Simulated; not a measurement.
## S_Zn (−2) in a 54-atom cell of ZnS (F-43m)

How does the lattice of ZnS (F-43m) respond to S_Zn at charge −2, and which states lie at the filling edge? The model is a cell of 54 host atoms with 1 Zn taken out and 1 S put in.

Program: an electronic-structure code. Level of theory: plane-wave PAW DFT, r2SCAN; relaxation and single points of a defect supercell at fixed charge in a uniform background. Results are calculated unless marked as measured.

### 1. Set-up

The cell holds 54 atoms: 26 Zn and 28 S. Its edges and angles: a = 11.435 Å, b = 11.435 Å, c = 11.435 Å, α = 60.0°, β = 60.0°, γ = 60.0°. It derives from ZnS (space group F-43m). Nearest the centre at fractional (0.667, 0.333, 0.667): S47 at 0.00 Å, S22 at 2.33 Å, S40 at 2.33 Å, S24 at 2.33 Å, S28 at 2.33 Å, Zn43 at 3.81 Å, Zn35 at 3.81 Å, Zn11 at 3.81 Å. The cell carries charge −2.

Known beforehand: the electronic dielectric constant, 6.09, and the static one, 9.21, computed on the host (DFPT, PBEsol, on the r2SCAN cell), and a cell off the functional's own equilibrium shifts the ionic part.

The cell's shortest repeat is 11.4 Å.

### 2. Geometry, r2SCAN

Random displacements of about 0.05 Å break the site symmetry at the start, so that the relaxation can reach a distorted minimum if there is one. Forces are taken at one point at (¼, ¼, ¼). The cell holds 2 electrons more than the neutral one, with a uniform background that keeps it neutral on the whole.

File qm2.relax/input.yaml:

```yaml
crystal:
  lattice:
    - [0.0, 8.08548368, 8.08548368]
    - [8.08548368, 0.0, 8.08548368]
    - [8.08548368, 8.08548368, 0.0]
  atoms:
    - { symbol: Zn, position: [0.0, 0.0, 0.0] }
    - { symbol: S, position: [0.25, 0.25, 0.25] }
    - { symbol: Zn, position: [0.0, 0.0, 0.33333333] }
    - { symbol: S, position: [0.25, 0.25, 0.58333333] }
    - { symbol: Zn, position: [0.0, 0.0, 0.66666667] }
    - { symbol: S, position: [0.25, 0.25, 0.91666667] }
    - { symbol: Zn, position: [0.0, 0.33333333, 0.0] }
    - { symbol: S, position: [0.25, 0.58333333, 0.25] }
    - { symbol: Zn, position: [0.0, 0.33333333, 0.33333333] }
    - { symbol: S, position: [0.25, 0.58333333, 0.58333333] }
    - { symbol: Zn, position: [0.0, 0.33333333, 0.66666667] }
    - { symbol: S, position: [0.25, 0.58333333, 0.91666667] }
    - { symbol: Zn, position: [0.0, 0.66666667, 0.0] }
    - { symbol: S, position: [0.25, 0.91666667, 0.25] }
    - { symbol: Zn, position: [0.0, 0.66666667, 0.33333333] }
    - { symbol: S, position: [0.25, 0.91666667, 0.58333333] }
    - { symbol: Zn, position: [0.0, 0.66666667, 0.66666667] }
    - { symbol: S, position: [0.25, 0.91666667, 0.91666667] }
    - { symbol: Zn, position: [0.33333333, 0.0, 0.0] }
    - { symbol: S, position: [0.58333333, 0.25, 0.25] }
    - { symbol: Zn, position: [0.33333333, 0.0, 0.33333333] }
    - { symbol: S, position: [0.58333333, 0.25, 0.58333333] }
    - { symbol: Zn, position: [0.33333333, 0.0, 0.66666667] }
    - { symbol: S, position: [0.58333333, 0.25, 0.91666667] }
    - { symbol: Zn, position: [0.33333333, 0.33333333, 0.0] }
    - { symbol: S, position: [0.58333333, 0.58333333, 0.25] }
    - { symbol: Zn, position: [0.33333333, 0.33333333, 0.33333333] }
    - { symbol: S, position: [0.58333333, 0.58333333, 0.58333333] }
    - { symbol: Zn, position: [0.33333333, 0.33333333, 0.66666667] }
    - { symbol: S, position: [0.58333333, 0.58333333, 0.91666667] }
    - { symbol: Zn, position: [0.33333333, 0.66666667, 0.0] }
    - { symbol: S, position: [0.58333333, 0.91666667, 0.25] }
    - { symbol: Zn, position: [0.33333333, 0.66666667, 0.33333333] }
    - { symbol: S, position: [0.58333333, 0.91666667, 0.58333333] }
    - { symbol: Zn, position: [0.33333333, 0.66666667, 0.66666667] }
    - { symbol: S, position: [0.58333333, 0.91666667, 0.91666667] }
    - { symbol: Zn, position: [0.66666667, 0.0, 0.0] }
    - { symbol: S, position: [0.91666667, 0.25, 0.25] }
    - { symbol: Zn, position: [0.66666667, 0.0, 0.33333333] }
    - { symbol: S, position: [0.91666667, 0.25, 0.58333333] }
    - { symbol: Zn, position: [0.66666667, 0.0, 0.66666667] }
    - { symbol: S, position: [0.91666667, 0.25, 0.91666667] }
    - { symbol: Zn, position: [0.66666667, 0.33333333, 0.0] }
    - { symbol: S, position: [0.91666667, 0.58333333, 0.25] }
    - { symbol: Zn, position: [0.66666667, 0.33333333, 0.33333333] }
    - { symbol: S, position: [0.91666667, 0.58333333, 0.58333333] }
    - { symbol: S, position: [0.66666667, 0.33333333, 0.66666667] }
    - { symbol: S, position: [0.91666667, 0.58333333, 0.91666667] }
    - { symbol: Zn, position: [0.66666667, 0.66666667, 0.0] }
    - { symbol: S, position: [0.91666667, 0.91666667, 0.25] }
    - { symbol: Zn, position: [0.66666667, 0.66666667, 0.33333333] }
    - { symbol: S, position: [0.91666667, 0.91666667, 0.58333333] }
    - { symbol: Zn, position: [0.66666667, 0.66666667, 0.66666667] }
    - { symbol: S, position: [0.91666667, 0.91666667, 0.91666667] }
  host:
    repeats: [3, 3, 3]
    atoms:
      - { symbol: Zn, position: [0.0, 0.0, 0.0] }
      - { symbol: S, position: [0.75, 0.75, 0.75] }
total_charge: -2
basis:
  ecutwfc: 500
  xc_grid: 2
hamiltonian:
  xc: r2scan
  pseudopotentials: { kind: paw, paw: { folder: soft_1 } }
kpoints:
  mp_grid: { grid: [1, 1, 1], shift: [0.25, 0.25, 0.25] }
scf:
  occupations: { method: fixed }
  max_iter: 100
output:
  forces: true
  charged_corrections:
    epsilon: 6.09
    static_epsilon: 9.21
    defect_position: [0.666667, 0.333333, 0.666667]
relax:
  f_tol: 0.02
  max_steps: 80
  random_displacement: { amplitude: 0.05, seed: 6398 }
checkpoint:
  write: "../qm2.relax.run"
  compress: false
  write_wavefunctions: true
  write_every: 100000
```

On the command line:

```sh
> dft run input.yaml --threads 4 --pin off --max-ram 15073MiB --backend cpu --events-out ev --progress --plain --runs-dir out
```

Numbers of over 12 decimals in the logs are rounded to 6 here.

Log:

```text
[... repeated set-up lines and file paths are left out, and long positions are rounded to six places ...]
Engine: dft, aarch64-unknown-linux-gnu
Pseudopotentials: kind: paw
Pseudopotential: Zn, paw, valence charge 12, recommended cutoff 500 eV (meta_gga), soft_1/Zn.paw
Pseudopotential: S, paw, valence charge 6, recommended cutoff 500 eV (meta_gga), soft_1/S.paw
Functional definition: r2SCAN
  parameter k0 = 0.174
  parameter k1 = 0.065
  parameter a1 = 4.9479
  exchange = r2scan_x(k0 = k0, k1 = k1, a1 = a1)
  correlation = r2scan_c
Crystal: 54 atoms, lattice volume = 1057.178 Å³
Basis set: ecut = 500 eV, 26813 PW (Γ), exchange–correlation on 180×180×180 points (8 copies of the dense FFT grid, shifted against one another)
Bands: 295, of which v1, the nominal top of the filled ones, is band 241 counted from 1 (240 counted from 0)
Symmetry: 1 space group operations
k-points: 1
Non-local potential: Zn, projectors of the file, l = 0: 2, l = 1: 2, l = 2: 3, l = 3: 1
Non-local potential: S, projectors of the file, l = 0: 2, l = 1: 2, l = 2: 1
PAW form: soft (Blöchl's): semilocal exchange-correlation on the pseudo side does not see the compensation charge
PAW frozen core: Zn, regenerated for the run's functional (the file was generated under x = pbe(κ = 0.804, μ = 0.219515), c = pbe(β = 0.066725))
PAW frozen core: S, regenerated for the run's functional (the file was generated under x = pbe(κ = 0.804, μ = 0.219515), c = pbe(β = 0.066725))
PAW one-centre angular grid: Zn, 590 points (default); XC on 160 Gauss nodes
PAW one-centre angular grid: S, 302 points (default); XC on 160 Gauss nodes
Initial density: superposition of atomic densities (chi_scale 0.1, normalization cell, long waves kept (reshape's long-wave potential 0.32 eV rms))
Initial wavefunctions: pseudopotential atomic-orbital guess
Functional: x = r2scan, c = r2scan; τ floored in thin density (d = 2e-4 eV/Å³)
SCF iter   1: F=—  HF=-111858.133811 eV  |F-HF|=—  |Δ(HF+E_count)|=         —  Δρ=4.18e-2  dr2=2.38e1  dr2_τ=5.56e-1  ethr=3.10e-3  ⟨swp⟩=5.0  Hψ=1091  notcnv=0  defer=45
preconditioner: auto → Resta (q_TF=auto, 2.394 Å⁻¹)  ε∞=5.7  [insulator: Δε(μ)=0.139 eV  Ē_g=11.604 eV  n_scr=258 (ndim 8)  ℏωp=25.1 eV  f_vac=0.000  ε∞_Penn≈5.7]
SCF iter   2: F=—  HF=-111857.209857 eV  |F-HF|=—  |Δ(HF+E_count)|=   9.24e-1  Δρ=2.15e-2  dr2=5.63e0  dr2_τ=2.93e-1  ethr=3.10e-3  ⟨swp⟩=3.0  Hψ=539  notcnv=0  defer=52
SCF iter   3: F=—  HF=-111856.888824 eV  |F-HF|=—  |Δ(HF+E_count)|=   3.21e-1  Δρ=1.31e-2  dr2=1.38e0  dr2_τ=2.89e-2  ethr=1.17e-3  ⟨swp⟩=3.0  Hψ=540  notcnv=0  defer=52
SCF iter   4: F=—  HF=-111857.173574 eV  |F-HF|=—  |Δ(HF+E_count)|=   2.85e-1  Δρ=1.09e-2  dr2=4.88e0  dr2_τ=6.19e-2  ethr=2.87e-4  ⟨swp⟩=3.0  Hψ=490  notcnv=0  defer=52  recentre
SCF iter   5: F=—  HF=-111857.021320 eV  |F-HF|=—  |Δ(HF+E_count)|=   1.52e-1  Δρ=4.86e-3  dr2=5.03e-1  dr2_τ=1.07e-2  ethr=2.87e-4  ⟨swp⟩=4.0  Hψ=569  notcnv=0  defer=52
SCF iter   6: F=—  HF=-111856.988983 eV  |F-HF|=—  |Δ(HF+E_count)|=   3.23e-2  Δρ=2.85e-3  dr2=1.53e-1  dr2_τ=3.52e-3  ethr=1.04e-4  ⟨swp⟩=3.0  Hψ=251  notcnv=0  defer=52
SCF iter   7: F=—  HF=-111856.988500 eV  |F-HF|=—  |Δ(HF+E_count)|=   4.83e-4  Δρ=1.86e-3  dr2=8.32e-2  dr2_τ=1.08e-3  ethr=3.17e-5  ⟨swp⟩=2.0  Hψ=249  notcnv=0  defer=52
SCF iter   8: F=—  HF=-111856.984851 eV  |F-HF|=—  |Δ(HF+E_count)|=   3.65e-3  Δρ=8.65e-4  dr2=2.16e-2  dr2_τ=2.90e-4  ethr=1.73e-5  ⟨swp⟩=3.0  Hψ=462  notcnv=0  defer=52
SCF iter   9: F=—  HF=-111856.984720 eV  |F-HF|=—  |Δ(HF+E_count)|=   1.30e-4  Δρ=4.58e-4  dr2=7.11e-3  dr2_τ=1.28e-4  ethr=4.48e-6  ⟨swp⟩=2.0  Hψ=250  notcnv=0  defer=52
SCF iter  10: F=—  HF=-111856.985229 eV  |F-HF|=—  |Δ(HF+E_count)|=   5.09e-4  Δρ=3.04e-4  dr2=3.32e-3  dr2_τ=1.10e-5  ethr=1.47e-6  ⟨swp⟩=1.0  Hψ=295  notcnv=0  defer=51
SCF iter  11: F=—  HF=-111856.985118 eV  |F-HF|=—  |Δ(HF+E_count)|=   1.11e-4  Δρ=1.45e-4  dr2=7.31e-4  dr2_τ=3.89e-6  ethr=6.88e-7  ⟨swp⟩=2.0  Hψ=247  notcnv=0  defer=51
SCF iter  12: F=-111856.985085 eV  HF=-111856.985089 eV  |F-HF|=4.36e-6  |Δ(HF+E_count)|=   2.84e-5  Δρ=3.10e-5  dr2=9.65e-6  dr2_τ=3.89e-7  ethr=2.07e-9  ⟨swp⟩=5.0  Hψ=1271  notcnv=0
SCF 1 converged in 12 iterations: F = -111856.985085 eV  dr2 = 9.65e-6
  greatest PAW one-centre occupation: 0.984 electrons in one spin orbital (limit 2), on the Zn atom at site 30 (counted from 0), in its partial waves of l = 2
relax step   1: F+E_penalty+E_count = -111856.98508507 eV  Δ(F+E_penalty+E_count) = +0.000e0 eV  max|allowed force component| = 5.576e0 eV/Å  Δτ_max = 0.0000 Å  (12 SCF iters, dr2 threshold 1.00e-5 eV, accepted)
[... the SCF cycles and remarks between the steps are left out from here to the last step ...]
relax step   2: F+E_penalty+E_count = -111859.25709461 eV  Δ(F+E_penalty+E_count) = -2.272e0 eV  max|allowed force component| = 4.763e0 eV/Å  Δτ_max = 0.1946 Å  (6 SCF iters, dr2 threshold 1.00e-4 eV, accepted)
relax step   3: F+E_penalty+E_count = -111860.81984189 eV  Δ(F+E_penalty+E_count) = -1.563e0 eV  max|allowed force component| = 2.747e0 eV/Å  Δτ_max = 0.1950 Å  (6 SCF iters, dr2 threshold 1.00e-4 eV, accepted)
relax step   4: F+E_penalty+E_count = -111861.65152864 eV  Δ(F+E_penalty+E_count) = -8.317e-1 eV  max|allowed force component| = 1.409e0 eV/Å  Δτ_max = 0.1948 Å  (6 SCF iters, dr2 threshold 1.00e-4 eV, accepted)
relax step   5: F+E_penalty+E_count = -111862.18199867 eV  Δ(F+E_penalty+E_count) = -5.305e-1 eV  max|allowed force component| = 9.683e-1 eV/Å  Δτ_max = 0.1949 Å  (6 SCF iters, dr2 threshold 1.00e-4 eV, accepted)
relax step   6: F+E_penalty+E_count = -111862.50988016 eV  Δ(F+E_penalty+E_count) = -3.279e-1 eV  max|allowed force component| = 8.515e-1 eV/Å  Δτ_max = 0.1951 Å  (6 SCF iters, dr2 threshold 1.00e-4 eV, accepted)
relax step   7: F+E_penalty+E_count = -111862.74808301 eV  Δ(F+E_penalty+E_count) = -2.382e-1 eV  max|allowed force component| = 3.451e-1 eV/Å  Δτ_max = 0.2000 Å  (6 SCF iters, dr2 threshold 1.00e-4 eV, accepted)
relax step   8: F+E_penalty+E_count = -111862.84871251 eV  Δ(F+E_penalty+E_count) = -1.006e-1 eV  max|allowed force component| = 4.541e-1 eV/Å  Δτ_max = 0.2000 Å  (7 SCF iters, dr2 threshold 1.96e-5 eV, accepted)
relax step   9: F+E_penalty+E_count = -111862.91892933 eV  Δ(F+E_penalty+E_count) = -7.022e-2 eV  max|allowed force component| = 2.982e-1 eV/Å  Δτ_max = 0.2000 Å  (6 SCF iters, dr2 threshold 3.39e-5 eV, accepted)
relax step  10: F+E_penalty+E_count = -111863.01244861 eV  Δ(F+E_penalty+E_count) = -9.352e-2 eV  max|allowed force component| = 1.749e-1 eV/Å  Δτ_max = 0.2000 Å  (7 SCF iters, dr2 threshold 3.83e-5 eV, accepted)
relax step  11: F+E_penalty+E_count = -111863.02946444 eV  Δ(F+E_penalty+E_count) = -1.702e-2 eV  max|allowed force component| = 2.181e-1 eV/Å  Δτ_max = 0.1933 Å  (7 SCF iters, dr2 threshold 1.05e-5 eV, accepted)
relax step  12: F+E_penalty+E_count = -111863.04822542 eV  Δ(F+E_penalty+E_count) = -1.876e-2 eV  max|allowed force component| = 2.225e-1 eV/Å  Δτ_max = 0.1483 Å  (7 SCF iters, dr2 threshold 1.64e-5 eV, accepted)
relax step  13: F+E_penalty+E_count = -111863.05380906 eV  Δ(F+E_penalty+E_count) = -5.584e-3 eV  max|allowed force component| = 1.372e-1 eV/Å  Δτ_max = 0.1061 Å  (6 SCF iters, dr2 threshold 4.95e-5 eV, accepted)
relax step  14: F+E_penalty+E_count = -111863.06689094 eV  Δ(F+E_penalty+E_count) = -1.308e-2 eV  max|allowed force component| = 2.713e-2 eV/Å  Δτ_max = 0.0662 Å  (6 SCF iters, dr2 threshold 7.15e-6 eV, accepted)
relax step  15: F+E_penalty+E_count = -111863.06647600 eV  Δ(F+E_penalty+E_count) = +4.149e-4 eV  max|allowed force component| = 2.820e-2 eV/Å  Δτ_max = 0.0124 Å  (7 SCF iters, rejected (line search))
SCF iter   1: F=—  HF=-111863.063769 eV  |F-HF|=—  |Δ(HF+E_count)|=         —  Δρ=3.47e-4  dr2=7.38e-4  dr2_τ=3.74e-3  ethr=1.67e-6  ⟨swp⟩=5.0  Hψ=742  notcnv=0  defer=52
SCF iter   2: F=—  HF=-111863.066975 eV  |F-HF|=—  |Δ(HF+E_count)|=   3.21e-3  Δρ=1.90e-4  dr2=1.75e-4  dr2_τ=5.47e-6  ethr=1.53e-7  ⟨swp⟩=3.0  Hψ=575  notcnv=0  defer=52
SCF iter   3: F=—  HF=-111863.067006 eV  |F-HF|=—  |Δ(HF+E_count)|=   3.11e-5  Δρ=5.97e-5  dr2=2.27e-5  dr2_τ=8.80e-7  ethr=3.62e-8  ⟨swp⟩=2.0  Hψ=459  notcnv=0  defer=51
SCF iter   4: F=—  HF=-111863.067672 eV  |F-HF|=—  |Δ(HF+E_count)|=   6.66e-4  Δρ=2.54e-5  dr2=4.06e-6  dr2_τ=5.01e-8  ethr=4.70e-9  ⟨swp⟩=2.0  Hψ=486  notcnv=0  defer=50
SCF iter   5: F=—  HF=-111863.067670 eV  |F-HF|=—  |Δ(HF+E_count)|=   1.37e-6  Δρ=7.80e-6  dr2=6.65e-7  dr2_τ=1.07e-8  ethr=8.42e-10  ⟨swp⟩=2.0  Hψ=459  notcnv=0  defer=50
SCF iter   6: F=-111863.067671 eV  HF=-111863.067671 eV  |F-HF|=1.16e-8  |Δ(HF+E_count)|=   2.51e-7  Δρ=1.90e-6  dr2=4.33e-8  dr2_τ=8.06e-10  ethr=2.07e-11  ⟨swp⟩=3.0  Hψ=1240  notcnv=0
SCF 16 converged in 6 iterations: F = -111863.067671 eV  dr2 = 4.33e-8
relax step  16: F+E_penalty+E_count = -111863.06767068 eV  Δ(F+E_penalty+E_count) = -7.797e-4 eV  max|allowed force component| = 8.377e-3 eV/Å  Δτ_max = 0.0060 Å  (6 SCF iters, accepted)
NSCF: frozen V_eff on 1 k-points
the band table was solved once a step of the walk had ended and its energy, with any forces and stress, was formed, with the checks that follow a solve (1279 applications of the Hamiltonian). They found nothing against the state; [...]
iter 1 solved again at ethr=8.98e-12 eV; its pass at ethr=3.10e-3 eV (dr2=4.33e-8 eV) is discarded
SCF iter   1: F=—  HF=-111863.067671 eV  |F-HF|=—  |Δ(HF+E_count)|=         —  Δρ=1.90e-6  dr2=4.31e-8  dr2_τ=8.06e-10  ethr=8.98e-12  ⟨swp⟩=1.0  Hψ=821  notcnv=0
SCF iter   2: F=-111863.067671 eV  HF=-111863.067671 eV  |F-HF|=8.11e-9  |Δ(HF+E_count)|=   1.10e-8  Δρ=1.14e-6  dr2=1.93e-8  dr2_τ=2.30e-10  ethr=8.95e-12  ⟨swp⟩=3.0  Hψ=774  notcnv=0
SCF 17 converged in 2 iterations: F = -111863.067671 eV  dr2 = 1.93e-8
NSCF: frozen V_eff on 1 k-points
the band table was solved once a step of the walk had ended and its energy, with any forces and stress, was formed, with the checks that follow a solve (899 applications of the Hamiltonian). They found nothing against the state; [...]
SCF converged after 2 iterations
Free energy (F): -111863.067671 eV
Harris-Foulkes:  -111863.067671 eV  (|F-HF|=8.11e-9)
Internal energy: -111863.067671 eV  (E = F + TS)
E sigma→0 (E₀):  -111863.067671 eV
Fermi energy:    6.326129 eV
--- Per-component energies (eV) ---
  E_band       = -45.675355
  E_kinetic    = 6795.853413
  E_local      = -59786.879315  (includes V_loc(G=0)·N_el)
  E_nonlocal   = 22463.294354
  E_hartree    = 22896.788491
  E_xc         = -4191.225940
  E_vxc        = -3859.680823  (∫ρ·V_xc dr)
  E_paw        = -67109.039758  (= ΣΔE_a)
  E_vpaw       = -11639.191628  (= ΣTr[D̂ρ^β])
  E_aug_tail   = 0.001856  (compensation charges beyond the density's cutoff)
  E_vtau       = 187.349349  (kinetic-family band-sum trace: ∫τ·v_τ [+ j·A + Jᵃ·Aᵃ] dr)
  E_ewald      = -32924.039265
  E_core_change = -7.821507  (= ΣΔE_core)
  E_smearing   = -0.000000  (= −TS)
  E_closure    = -0.000000  (closes the sum)
  E_deformation_potential = -23.824590  (in the stress; not in F)
  Σ components = -111863.067671   (vs F -111863.067671, Δ=0.00e0)
--- Forces (eV/Å), atoms counted from 1 ---
  atom   1  Zn     0.00059622     0.00059487    -0.00014215
  atom   2  S      0.00271020    -0.00041170    -0.00235642
  [... 8 atoms left out ...]
  atom  11  Zn     0.00145682     0.00110001    -0.00116183
  [... 10 atoms left out ...]
  atom  22  S     -0.00138718    -0.00020748     0.00014235
  [... 1 atom left out ...]
  atom  24  S      0.00083153     0.00045631    -0.00069269
  atom  25  Zn     0.00076750    -0.00012593     0.00015226
  [... 2 atoms left out ...]
  atom  28  S     -0.00152418     0.00230377    -0.00264326
  [... 6 atoms left out ...]
  atom  35  Zn    -0.00031371     0.00139105     0.00065286
  [... 4 atoms left out ...]
  atom  40  S      0.00543315    -0.00246833     0.00562999
  [... 2 atoms left out ...]
  atom  43  Zn    -0.00012811     0.00103180     0.00012785
  [... 3 atoms left out ...]
  atom  47  S     -0.00027108     0.00099761     0.00838297
  [... 5 atoms left out ...]
  atom  53  Zn    -0.00082638     0.00144735     0.00107180
  [... 1 atom left out ...]
  max |Σ_I F_I| component: 6.41e-4 eV/Å
--- Charged-cell corrections in eV (Makov–Payne, q = -2.000 e, ε = 9.210) ---
  F (periodic)     = -111863.067671  (uncorrected; the corrections below are reported, never added to it)
  E_corr1          = +0.886569  (monopole, q²α_M/2εL)
  F Makov-Payne    = -111862.181102  (F + E_corr1; no measured alignment; for a localised charge, not one spread in a band: unchecked)
  no potential alignment in this run, which stands beside a crystal: run the host's input off dft write-host-input, and read the two finished runs by dft place-levels (neither reads a slab, a wire or a sheet, whose cell leaves a vacuum)
--- Band table (eV) ---
  k-point 0: bands = ["-8.6006", "-8.0492", "-7.7231", "-7.5749", [... 287 left out ...] "12.7309", "12.8511", "12.8699", "12.9459"]
--- Relaxed structure (16 steps of the walk, 15 accepted, 0 SCFs on fresh bases) ---
  F+E_penalty+E_count = -111863.06767068 eV   max|allowed force component| = 8.377e-3 eV/Å
  atoms:
    - { symbol: Zn, position: [-0.005055, 0.002385, -0.002278] }
    - { symbol: S, position: [0.241633, 0.256958, 0.248986] }
    [... 8 atoms left out ...]
    - { symbol: Zn, position: [-0.020282, 0.341371, 0.666144] }
    [... 10 atoms left out ...]
    - { symbol: S, position: [0.581897, 0.253005, 0.590144] }
    [... 1 atom left out ...]
    - { symbol: S, position: [0.581745, 0.251250, 0.911187] }
    - { symbol: Zn, position: [0.340145, 0.326288, 0.001919] }
    [... 2 atoms left out ...]
    - { symbol: S, position: [0.588795, 0.584202, 0.579891] }
    [... 6 atoms left out ...]
    - { symbol: Zn, position: [0.347798, 0.651933, 0.666544] }
    [... 4 atoms left out ...]
    - { symbol: S, position: [1.019643, 0.169895, 0.572576] }
    [... 2 atoms left out ...]
    - { symbol: Zn, position: [0.656206, 0.330116, -0.000372] }
    [... 3 atoms left out ...]
    - { symbol: S, position: [0.815687, 0.349873, 0.583803] }
    [... 5 atoms left out ...]
    - { symbol: Zn, position: [0.662170, 0.672179, 0.662088] }
    [... 1 atom left out ...]
```

Elapsed: 6.1 min, on 4 threads of Arm Neoverse V2, shared host; peak memory 2.8 GiB; 24 min of CPU time.

Relaxation path:

| step | energy less that of the first step (eV) | largest force component (eV/Å) |
| --- | --- | --- |
| 1 | 0.0000 | 5.5756 |
| 2 | -2.2720 | 4.7633 |
| 3 | -3.8348 | 2.7474 |
| 4 | -4.6664 | 1.4090 |
| 5 | -5.1969 | 0.9683 |
| 6 | -5.5248 | 0.8515 |
| 7 | -5.7630 | 0.3451 |
| 8 | -5.8636 | 0.4541 |
| 9 | -5.9338 | 0.2982 |
| 10 | -6.0274 | 0.1749 |
| 11 | -6.0444 | 0.2181 |
| 12 | -6.0631 | 0.2225 |
| 13 | -6.0687 | 0.1372 |
| 14 | -6.0818 | 0.0271 |
| 15 | -6.0814 | 0.0282 |
| 16 | -6.0826 | 0.0084 |

Relaxation step 15 was tried and not accepted.

The atoms that moved most (Å, from the sites as typed, ahead of the random displacement, the mean shift of all atoms taken out):

| atom | dx | dy | dz | length |
| --- | --- | --- | --- | --- |
| S47 | -0.530 | 0.528 | 1.341 | 1.535 |
| S40 | -0.729 | 0.739 | 0.187 | 1.054 |
| Zn5 | -0.204 | 0.196 | -0.339 | 0.442 |
| Zn9 | 0.181 | -0.069 | -0.108 | 0.221 |
| Zn11 | 0.067 | -0.175 | -0.097 | 0.211 |
| S16 | -0.100 | 0.109 | -0.056 | 0.158 |
| Zn35 | -0.114 | 0.109 | 0.000 | 0.158 |
| Zn45 | 0.098 | 0.024 | -0.109 | 0.148 |

The largest force component ends at 0.0084 eV/Å, within the tolerance of 0.02 eV/Å. The energy fell by 6.08 eV, counted from the randomly displaced start.

Neighbours of S47 at the end:

| atom | distance (Å) |
| --- | --- |
| S40 | 2.204 |
| Zn9 | 2.418 |
| Zn11 | 2.430 |
| S28 | 2.638 |
| S22 | 3.326 |
| S24 | 3.350 |
| S44 | 3.453 |
| S46 | 3.461 |

Among the bonds that opened: S22–S47 2.33 to 3.33 Å; S24–S47 2.33 to 3.35 Å.

[end of part 1 of 2]

[Logs are printed without paths, hosts, clocks, repeated set-up lines and the standing remarks that a program may print on its own settings, such as how far it seeks lower states.]

[Hosts, paths, dates, database ids (printed as entryN), source tags and the programs' standing remarks are cut or masked in the printed files.]

[A defect's name tells the site on which it was built; relaxed atoms can leave that site.]

[For some hosts the program warned that the k-mesh of the response run may be too coarse for force constants and the static dielectric constant; such warnings are not shown here.]
